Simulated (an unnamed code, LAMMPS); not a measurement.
## Relaxing amorphous Cd12Hg24S36 (72 atoms)

How does amorphous Cd12Hg24S36 (72 atoms) relax, and what do bonds, charges and levels look like afterwards?

Method: Kohn-Sham DFT, PBE, PAW (set soft_2), plane waves, in the unnamed code.

## Step 1: Set-up

The cell holds 72 atoms: 12 Cd, 24 Hg and 36 S. Cell: a = 12.348 Å, b = 12.348 Å, c = 12.348 Å, α = 90.0°, β = 90.0°, γ = 90.0°. 72 atoms (12 Cd, 24 Hg, 36 S) placed at random at 6.45 g/cm³, melted at 2500 K for 10 ps at fixed volume with the Stillinger-Weber II-VI potential (Zhou et al., Phys. Rev. B 88, 085309 (2013)). Quenched from 2500 K to 100 K at 100 K/ps and fixed volume, held 5 ps, then minimised at fixed cell.

What the set-up can't give: The quench rate of 100 K/ps is orders of magnitude faster than experiment, which tends to freeze in extra defects. The network of bonds at the start is that of the classical potential that made the cell. Sampling is at Γ alone, for a cell whose shortest periodic width is 12 Å. No spin–orbit coupling is included, so levels derived from the heavy atoms are approximate.

## Step 2: Single point at the start

A single point comes first, to see the forces before anything moves.

The input, input.yaml:

```yaml
crystal:
  lattice:
    - [12.3485, 0.0, 0.0]
    - [0.0, 12.3485, 0.0]
    - [0.0, 0.0, 12.3485]
  atoms:
    - { symbol: Cd, position: [0.95293, 0.02792, 0.09141] }
    - { symbol: Cd, position: [0.7258, 0.09152, 0.69419] }
    - { symbol: Cd, position: [0.23364, 0.39629, 0.70807] }
    - { symbol: Cd, position: [0.70893, 0.85349, 0.9387] }
    [... 62 atom lines left out ...]
    - { symbol: S, position: [0.27904, 0.60868, 0.69365] }
    - { symbol: S, position: [0.85278, 0.1613, 0.54001] }
    - { symbol: S, position: [0.986, 0.21546, 0.18284] }
    - { symbol: S, position: [0.49578, 0.46422, 0.05127] }
    - { symbol: S, position: [0.4936, 0.59597, 0.58136] }
    - { symbol: S, position: [0.75386, 0.24568, 0.09011] }
kpoints:
  mp_grid: { grid: [1, 1, 1] }
hamiltonian:
  xc: pbe
scf:
  occupations: { method: fermi_dirac, width: 0.05 }
output:
  forces: true
  stress: true
  populations: true
  dos:
    method: { smearing: { sigma: 0.08 } }
    de: 0.1
    projected: { site_lists: { Cd: [Cd], Hg: [Hg], S: [S] } }
  eigenvalues: true
```

On the command line:

```bash
$ dft run input.yaml --threads 4 --pin off --max-ram 8192MiB --backend cpu --events-out ev --progress --plain --runs-dir out
```

Wall time 59 s (4 threads of Arm Neoverse V1, shared host); peak memory 3 GiB.

The run gave:

```yaml
free_energy: -463045.2810 eV
free_energy_per_atom: -6431.1845 eV/atom
scf_cycles: 14
pressure: -0.4288 GPa
r_m_s_force_component: 0.428 eV/Å
longest_force: 1.682 eV/Å
fermi_energy: 7.657 eV
levels_partly_filled_by_over_2_per_cent: 6
spilling_of_the_projection: 0.007771
```

The r.m.s. force component of 0.43 eV/Å and the pressure of -0.43 GPa set the starting point.

Length of the force by element:

```csv
element,coordination,atoms,mean length of the force (eV/Å),spread,least,most
Cd,all,12,0.462,0.212,0.0756,0.834
Hg,all,24,0.615,0.232,0.206,1.04
S,all,36,0.759,0.385,0.212,1.68
```

## Step 3: Cell and atoms relaxed

The cell is relaxed with the atoms, since the starting lattice needn't suit this functional.

input.yaml, the sections that differ from step 2:

```yaml
output:
  forces: true
relax:
  f_tol: 0.03
  max_steps: 89
  cell: {}
# crystal, kpoints, hamiltonian, scf: as in step 2
```

Run time: 57 min. Hardware: 4 threads; peak memory 3.3 GiB.

The run stopped at its limit before the end that the input asks for; the steps made so far are sound.

Step by step (22 of 89):

```csv
step,energy less that of the first step (eV),largest force component (eV/Å),pressure (GPa),volume (Å³)
1,0.0000,1.3875,-0.43,1882.97
5,-9.1599,1.1064,0.26,1921.79
9,-13.8600,0.4175,0.04,2026.21
14,-16.5609,0.3137,-0.01,2079.87
18,-17.4680,0.1042,0.01,2138.45
22,-17.7203,0.3157,-0.03,2171.24
26,-17.9315,0.4332,0.00,2167.17
30,-18.0699,0.0930,-0.01,2169.93
35,-18.1767,0.1537,-0.01,2164.66
39,-18.2425,0.0526,0.00,2175.96
43,-18.2738,0.0507,0.01,2181.13
47,-18.2897,0.0226,0.00,2183.98
51,-18.4225,0.0935,0.01,2219.56
55,-18.4745,0.1249,0.01,2214.86
60,-18.5798,0.0529,-0.01,2205.61
64,-18.7198,0.1183,-0.02,2203.66
68,-18.9203,0.3263,-0.03,2197.13
72,-18.9733,0.0694,0.00,2185.18
76,-19.0229,0.1135,0.01,2165.89
81,-19.0420,0.1203,-0.03,2175.54
85,-19.0916,0.1272,-0.04,2176.55
89,-19.1571,0.0892,-0.01,2172.98
```

Relaxation steps 37, 42, 46, 51, 59, 77, 81, 88 were tried and not accepted.

```csv
cell as run,before,after,change
a (Å),12.348,14.056,+13.8 %
b (Å),12.348,12.231,-1.0 %
c (Å),12.348,12.813,+3.8 %
α (°),90.00,86.83,-3.5 %
β (°),90.00,90.36,+0.4 %
γ (°),90.00,98.89,+9.9 %
volume (Å³/atom),26.15,30.18,+15.4 %
```

The atoms that moved most (Å, as changes of fractional coordinates times the final cell):

```csv
atom,dx,dy,dz,length
S47,2.208,-0.796,1.812,2.965
S56,-1.962,-1.143,-1.539,2.743
Hg25,-1.424,-1.654,-1.443,2.617
Hg15,1.882,-0.692,1.520,2.516
Cd8,-1.084,2.031,-0.295,2.320
Hg16,-1.331,-0.737,-1.722,2.298
Hg20,-0.885,0.790,1.578,1.974
S63,1.374,0.121,-1.330,1.916
```

The relaxation changed the energy by -266 meV/atom, and atoms moved by 1.3 Å r.m.s., 3.0 Å at most.

## Step 4: Local order after relaxation

Bonds before and after, by the cutoffs listed below:

```csv
pair,bonds before,bonds after,mean before (Å),mean after (Å),spread before (Å),spread after (Å)
S-Cd,46,46,2.599,2.608,0.104,0.106
```

Density 5.59 g/cm³, 30.18 Å³ an atom.

g(r), total and by pair (bins of 0.2 Å):

```csv
r (Å),total,S-S,S-Hg,S-Cd,Hg-Hg,Hg-Cd,Cd-Cd
2.00,0.08,0.31,0.00,0.00,0.00,0.00,0.00
2.20,0.07,0.30,0.00,0.00,0.00,0.00,0.00
2.40,2.36,0.00,6.28,1.64,0.00,0.00,0.00
2.60,2.40,0.00,2.11,9.90,0.44,0.00,0.00
2.80,0.60,0.00,0.76,1.83,0.00,0.40,0.00
3.00,0.37,0.00,1.01,0.23,0.00,0.00,0.00
3.20,0.16,0.13,0.29,0.00,0.00,0.28,0.00
3.40,0.69,0.34,0.87,0.17,1.54,1.03,0.00
3.60,0.75,0.31,0.47,0.47,1.85,1.85,0.89
3.80,1.25,1.74,0.77,0.14,2.12,2.50,0.82
4.00,1.22,2.16,0.57,0.62,1.53,1.70,0.72
4.20,1.42,2.19,1.19,0.34,1.21,1.52,4.07
4.40,1.48,2.78,1.19,0.42,0.77,1.57,2.42
4.60,1.07,1.83,0.57,1.31,0.86,0.28,2.87
4.80,1.07,1.46,0.95,0.44,1.18,1.43,1.06
5.00,0.80,0.38,1.08,0.89,0.73,1.09,0.00
5.20,0.80,0.64,0.89,1.03,0.88,0.66,0.00
5.40,0.99,0.55,1.06,1.73,0.93,0.93,0.00
5.60,0.87,0.47,1.06,1.22,0.95,0.76,0.37
5.80,0.87,0.40,1.19,1.38,0.36,0.80,0.37
```

Bonds by pair of elements; cutoffs follow the first minimum of g(r), held within bounds set by covalent radii, and pairs that aren't listed don't count as bonded:

```csv
pair A-B,cutoff (Å),bonds,mean length (Å),spread (Å),shortest (Å),B about A,A about B
S-S,2.37,2,2.1,0.004,2.10,0.111,0.111
S-Hg,2.77,52,2.46,0.112,2.32,1.44,2.17
S-Cd,3.23,46,2.61,0.106,2.46,1.28,3.83
```

The cutoff for S-Hg falls short of the minimum of g(r), so counts run low and odd coordinations can be artefacts.

How many atoms have how many bonded neighbours:

```csv
element,mean,1,2,3,4,5
Cd,3.83,0,0,3,8,1
Hg,2.17,3,15,5,1,0
S,2.83,0,9,24,3,0
```

Bond angles, per cent of each kind in bins of 5°:

```csv
angle (°),S-Cd-S,Cd-S-Hg,S-Hg-S,Hg-S-Hg,Cd-S-Cd
70–75,1.5,0.0,0.0,0.0,0.0
75–80,1.5,2.0,0.0,0.0,0.0
80–85,1.5,4.0,0.0,0.0,0.0
85–90,3.0,8.0,0.0,4.5,5.0
90–95,11.9,20.0,2.8,22.7,0.0
95–100,9.0,10.0,5.6,22.7,0.0
100–105,11.9,16.0,5.6,9.1,5.0
105–110,9.0,12.0,8.3,22.7,15.0
110–115,13.4,4.0,5.6,13.6,20.0
115–120,17.9,14.0,8.3,0.0,35.0
120–125,9.0,0.0,11.1,0.0,15.0
125–130,4.5,4.0,5.6,4.5,5.0
130–135,3.0,2.0,0.0,0.0,0.0
135–140,0.0,0.0,2.8,0.0,0.0
140–145,1.5,2.0,0.0,0.0,0.0
145–150,0.0,0.0,2.8,0.0,0.0
150–155,0.0,2.0,0.0,0.0,0.0
155–160,0.0,0.0,2.8,0.0,0.0
160–165,0.0,0.0,0.0,0.0,0.0
165–170,1.5,0.0,19.4,0.0,0.0
170–175,0.0,0.0,13.9,0.0,0.0
175–180,0.0,0.0,5.6,0.0,0.0
```

Bond angles (no mean is given where the spread exceeds 20°):

```csv
angle,count,mean (°),spread (°)
S-Cd-S,67,109,15.3
Cd-S-Hg,50,104,15.2
S-Hg-S,36,-,-
Hg-S-Hg,22,102,9.3
Cd-S-Cd,20,114,8.5
```

Bond length by coordination (bonds to H left out):

```csv
element,coordination,atoms,mean bond length (Å)
Cd,3,3,2.54
Cd,4,8,2.62
Cd,5,1,2.68
Hg,1,3,2.58
Hg,2,15,2.38
Hg,3,5,2.55
Hg,4,1,2.63
S,2,9,2.44
S,3,24,2.52
S,4,3,2.59
```

Rings of the network by King's shortest-path rule, up to 12 atoms, one path for each pair of neighbours; H, halogens, alkali and alkaline-earth atoms are left out, and the last column divides by all other atoms, bonded or not:

```csv
ring size (atoms),rings,per network atom
4,1,0.014
5,1,0.014
6,9,0.125
7,2,0.028
8,14,0.194
9,3,0.042
10,10,0.139
11,2,0.028
12,8,0.111
```

For some of the pairs, g(r) has its first main peak near 4.3 Å (S-S), 2.4 Å (S-Hg), 2.6 Å (S-Cd), 3.7 Å (Hg-Hg) and 3.7 Å (Hg-Cd). The S-Cd-S angle averages 109° with a spread of 15°. Rings of 8 atoms are the most common (28 % of those counted); sizes run from 4 to 12, where the search stops.

## Step 5: Single point at the relaxed geometry

The electronic structure is read at the final geometry, in a run of its own.

The input, input.yaml:

```yaml
crystal:
  lattice:
    - [14.01974, -1.01329, -0.02893]
    - [-1.01329, 12.18372, 0.34587]
    - [-0.02893, 0.34587, 12.8082]
  atoms:
    - { symbol: Cd, position: [0.97195, 0.97154, 0.12674] }
    - { symbol: Cd, position: [0.72945, 0.06073, 0.66567] }
    - { symbol: Cd, position: [0.2122, 0.37387, 0.70837] }
    - { symbol: Cd, position: [0.71502, 0.85306, 0.93102] }
    [... 62 atom lines left out ...]
    - { symbol: S, position: [0.24521, 0.57759, 0.75464] }
    - { symbol: S, position: [0.806, 0.14242, 0.47874] }
    - { symbol: S, position: [0.01812, 0.17075, 0.18852] }
    - { symbol: S, position: [0.50531, 0.46363, 0.052] }
    - { symbol: S, position: [0.4437, 0.67425, 0.5437] }
    - { symbol: S, position: [0.71959, 0.29127, 0.16926] }
kpoints:
  mp_grid: { grid: [1, 1, 1] }
hamiltonian:
  xc: pbe
scf:
  occupations: { method: fermi_dirac, width: 0.05 }
output:
  forces: true
  stress: true
  populations: intrinsic
  dos:
    method: { smearing: { sigma: 0.08 } }
    de: 0.1
    projected: { site_lists: { Cd: [Cd], Hg: [Hg], S: [S] } }
  eigenvalues: true
  write_density: true
  write_potential: true
  volumetric_format: npy
```

It took 56 s on 4 threads; peak memory 3.3 GiB; 3.6 min of CPU time.

Read from the output:

```
free energy                                      : -463064.4363 eV
free energy per atom                             : -6431.4505 eV/atom
SCF cycles                                       : 9
pressure                                         : -0.01624 GPa
r.m.s. force component                           : 0.01725 eV/Å
longest force                                    : 0.109 eV/Å
Fermi energy                                     : 6.056 eV
gap (highest filled to lowest empty level) : 1.156 eV
```

Intrinsic-atomic-orbital charges by element:

```csv
element,coordination,atoms,mean charge (e),spread,least,most
Cd,all,12,1.19,0.0459,1.04,1.22
Hg,all,24,0.912,0.143,0.379,1.01
S,all,36,-1.00,0.167,-1.30,-0.584
```

Density of states as counts of states in windows of 1 eV (from the Fermi level), total and the larger projections:

```csv
from (eV),to (eV),total,Hg d,S p,Cd d,Hg s,S s
-18,-15,0.0,0.0,0.0,0.0,0.0,0.0
-15,-14,5.0,0.1,0.4,0.0,0.1,4.1
-14,-13,13.0,1.2,0.2,0.1,1.3,10.0
-13,-12,49.5,2.3,0.4,1.4,1.9,41.9
-12,-11,2.3,0.0,0.2,0.2,0.0,1.9
-11,-10,2.1,0.0,0.2,0.1,0.0,1.7
-10,-9,0.0,0.0,0.0,0.0,0.0,0.0
-9,-8,99.0,5.2,4.0,88.5,0.4,0.7
-8,-7,95.9,60.4,7.0,24.7,0.8,2.3
-7,-6,147.9,138.6,4.6,1.6,0.8,1.8
-6,-5,23.6,16.9,3.6,0.3,1.9,0.4
-5,-4,44.6,5.4,20.8,0.6,12.7,1.6
-4,-3,34.4,2.1,23.0,0.5,4.6,1.1
-3,-2,51.1,2.0,43.6,0.7,1.3,0.6
-2,-1,62.4,2.8,54.7,0.9,1.0,0.4
-1,0,17.0,0.7,14.4,0.2,0.9,0.1
0,1,2.0,0.1,0.7,0.0,0.6,0.2
1,2,23.5,0.6,8.9,0.0,7.3,1.2
2,3,40.7,0.7,14.2,0.1,8.4,1.1
3,4,36.3,0.2,5.8,0.0,1.8,0.3
4,5,39.0,0.1,2.5,0.0,0.7,0.1
```

The curve was stored every 0.10 eV, coarse against its broadening of 0.08 eV, so these counts are rough.

The stored curve holds about 648 of the 936 electrons; the rest, give or take the few that broadening carries across the Fermi level, lie in deeper levels below its range.

The levels nearest the highest filled one (over half full), pooled over k-points and spins:

```csv
level less the highest filled one (eV),occupation
-0.347,2
-0.221,2
-0.171,2
-0.0891,2
-0.0242,2
0,2
1.16,0
1.85,0
1.94,0
2.04,0
2.11,0
2.13,0
```

Mean intrinsic-atomic-orbital charges: Cd +1.19, Hg +0.91, S -1.00 e.

## Step 6: What came out

| Property | Result |
| --- | --- |
| energy change in the relaxation | -266.1 meV/atom |
| r.m.s. displacement | 1.265 Å |
| largest displacement | 2.965 Å |
| free energy per atom | -6431.4505 eV/atom |
| pressure | -0.01624 GPa |
| r.m.s. force component | 0.01725 eV/Å |
| gap (highest filled to lowest empty level) | 1.156 eV |
| wall time of the 3 DFT runs | 59 min |

Relaxation lowers the energy by 266 meV/atom and moves atoms by 1.3 Å r.m.s.; the r.m.s. force component goes from 0.43 to 0.017 eV/Å, the pressure goes from -0.43 to -0.016 GPa. Displacements are taken in the final cell, so they leave out its strain. The relaxation stopped at its limit, so this isn't yet a minimum. The cell grew by 15.4 % in volume. First to last step the energy falls by 19.157 eV; the largest move, 2.97 Å, is that of S47. The relaxation was not finished: the largest force component stood at 0.089 eV/Å. The S-Cd bonds go from 2.599 Å (spread 0.104) to 2.608 Å (spread 0.106). The highest filled and lowest empty levels differ by 1.16 eV (at Γ alone); a semilocal functional tends to put such gaps too low. In a disordered cell it changes from sample to sample, and tail or defect levels can set it.

What to keep in mind: The starting topology of bonds comes from the classical model; in DFT atoms moved by 1.3 Å r.m.s. The cell edges changed by +14, -1 and +4 % with the Γ point alone; in so small a cell a change of shape can follow the discrete levels, so shape, energy gain and any gap at the end may be artefacts of the sampling.

[Logs are printed without paths, hosts, clocks, repeated set-up lines and the standing remarks that a program may print on its own settings, such as how far it seeks lower states.]

[Hosts, paths, dates, database ids (printed as entryN), source tags and the programs' standing remarks are cut or masked in the printed files.]
